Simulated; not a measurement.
# NbC (Niobocarbide, Fm-3m): energy less the reference against strain, fitted and tested on a withheld row

System: NbC (Niobocarbide, Fm-3m), 1 C and 1 Nb in the cell. From the study “NbC (Niobocarbide, Fm-3m) under biaxial strain in the (111) plane”.

Method: DFT PBEsol, scalar-relativistic, plane waves, PAW; PAW set soft_1. Settings shared by all rows: cutoff 420 eV, 16×16×16 k-mesh. The runs are without spin polarisation, although the cell has an odd electron count. The PAW files were made for PBE; the program adapts parts of them to the functional of the run, but their partial waves stay those of PBE, an approximation that was not tested in this session. Only the zone centre was solved, so an instability at another wavevector cannot show here.

Stress is positive in compression; energies are extrapolated to zero smearing, and E0 is that at rest; the edges not held and the atoms are relaxed in each cell; all runs use 16×16×16 k points and Methfessel-Paxton smearing of 0.2 eV.

The table, with one value held back:

```csv
strain (%),energy less the reference (meV/atom)
-4,73.91
-3,40.69
-2,?
-1,4.33
0,0.00
1,4.12
2,16.15
3,35.60
4,62.04
```

Fit the rows given and predict the energy less the reference at strain = -2 %.

**Law.** Counted from rest, the energy starts with the square of the strain, and a cubic term holds the first anharmonic part. In symbols, E = c2 x² + c3 x³, x in %, with energy less the reference in meV/atom.

**Fit.** Least squares on 7 rows gives c2 = 4.2454 and c3 = -0.09304.

```csv
strain (%),computed,fit,computed − fit
-4,73.91,73.881,0.029
-3,40.69,40.721,-0.031
-1,4.33,4.338,-0.008
1,4.12,4.152,-0.032
2,16.15,16.237,-0.087
3,35.60,35.697,-0.097
4,62.04,61.972,0.068
```

The cubic term is negative, so stretching costs less than compression of the same size.

**Prediction.** At strain = -2 % the law predicts 17.726 meV/atom. The computed value is 17.69 meV/atom, 0.036 below the prediction. The row lies between fitted rows, so this is an interpolation. The miss is smaller than the rms residual of the fit, 0.059.

Wall times in the study that this comes from, which may hold more runs than are used here (PBEsol, NbC, 2 atoms, k-mesh 16×16×16, cutoff 420 eV), all on 4 threads of Arm Neoverse V2, shared host:

| run | runs | wall time |
| --- | --- | --- |
| cell relaxation | 10 | 2.4 to 14 s each |
| DFPT phonons | 9 | 7.5 to 23 s each |

[Logs are printed without paths, hosts, clocks, repeated set-up lines and the standing remarks that a program may print on its own settings, such as how far it seeks lower states.]

[Hosts, paths, dates, database ids (printed as entryN), source tags and the programs' standing remarks are cut or masked in the printed files.]
